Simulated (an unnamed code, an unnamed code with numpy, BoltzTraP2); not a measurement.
## SnSe: hole mobility, acoustic against temperature, fitted and tested on a withheld row

The database entry behind the starting cell differs from later determinations by our own check (an axis about 0.9 % long against later determinations), so it need not match the best structure at ambient conditions.

System: SnSe, 4 Sn and 4 Se in the cell, space group Pnma. Cell as run: a = 11.420, b = 4.190, c = 4.460 Å, angles 90.0, 90.0, 90.0°, 8 atoms. From the study “What limits the mobility in SnSe”.

Method: DFT PBEsol, scalar-relativistic, plane waves, PAW (unnamed code). Settings shared by all rows: cutoff 420 eV. The continuum model cannot tell whether a carrier traps itself on a few atoms, as holes do in many halides and oxides. Two models stand side by side: the polaron model dresses the carrier and counts polar modes alone, while the relaxation-time model keeps the bare mass and adds acoustic and impurity scattering, so their mobilities need not agree. Hellwarth's formula also reads low where kT is well under the phonon energy, by about 3kT/2ħω. These are closed-form models on parabolic, isotropic bands, good for trends.

Models at n = N_ionised = 1e16 cm^-3; no intervalley or optical deformation scattering.

The table, with one value held back:

| temperature (K) | hole mobility, acoustic (cm²/Vs) |
| --- | --- |
| 100 | 58100 |
| 150 | 31600 |
| 200 | ? |
| 300 | 11200 |
| 400 | 7260 |
| 500 | 5200 |
| 700 | 3140 |

**Question.** Choose a law, fit it, and give the withheld hole mobility, acoustic (temperature = 200 K).

**Law.** Phonon-limited mobilities often follow a power of the temperature over a limited range, a straight line of ln μ against ln T. Only rows from 200 K up are used. In symbols, ln μ = c0 + c1 ln T, with hole mobility, acoustic in cm²/Vs.

**Fit.** Least squares on 4 rows: the means are 6.11525 for ln T and 8.70555 for ln μ; the sums about the means are Sxx = 0.384441 and Sxy = -0.576844. So c1 = Sxy/Sxx = -1.5005 and c0 = 8.70555 − c1 × 6.11525 = 17.881.

| temperature (K) | ln T | ln μ | computed | fit | computed − fit |
| --- | --- | --- | --- | --- | --- |
| 300 | 5.7038 | 9.3237 | 11200 | 11186.3 | 13.7 |
| 400 | 5.9915 | 8.8901 | 7260 | 7264.5 | -4.5 |
| 500 | 6.2146 | 8.5564 | 5200 | 5197.8 | 2.2 |
| 700 | 6.5511 | 8.0520 | 3140 | 3137.2 | 2.8 |

The exponent is c1 = -1.5, so μ goes as T^-1.5 over this range. This recovers the T^(−3/2) law that the deformation-potential formula has built in.

**Prediction.** At temperature = 200 K, ln T = 5.2983, the fit gives ln μ = 9.9309, so the law predicts 20555.8 cm²/Vs. The computed value is 20500 cm²/Vs, 55.8 below the prediction (0.3 % of it). The row lies beyond the fitted rows, so this is an extrapolation.

Measured cost of this study's runs, whether or not they are used above (PBEsol, SnSe, 8 atoms), all on 4 threads of Arm Neoverse V2, shared host:

| program | run | k-mesh | cutoff | dense mesh | runs | wall time |
| --- | --- | --- | --- | --- | --- | --- |
| unnamed code | SCF | 2×4×4 | 420 eV | – | 1 | 3.6 s |
| unnamed code | relaxation of atoms | 4×6×6 | 420 eV | – | 1 | 64 s |
| unnamed code | SCF, dense-mesh levels and bands, from a saved state | 4×6×6 | 420 eV | 6×12×12 | 1 | 46 s |
| unnamed code | SCF and states at listed k-points, from a saved state | 4×6×6 | 420 eV | – | 3 | 24 to 50 s each |
| BoltzTraP2 | BoltzTraP2 interpolation and integration | – | – | 6×12×12 | 1 | 5.5 s |
| unnamed code | relaxation of atoms and states at listed k-points | 4×8×6 | 420 eV | – | 8 | 42 to 69 s each |
| unnamed code | relaxation of atoms | 4×8×6 | 420 eV | – | 1 | 62 s |
| unnamed code | DFPT phonons | 4×6×6 | 420 eV | – | 1 | 13 min |

Each time is that of one step. Some steps read the files of earlier runs, which need not all be listed here.

[Hosts, paths, dates, database ids (printed as entryN), source tags and the programs' standing remarks are cut or masked in the printed files.]
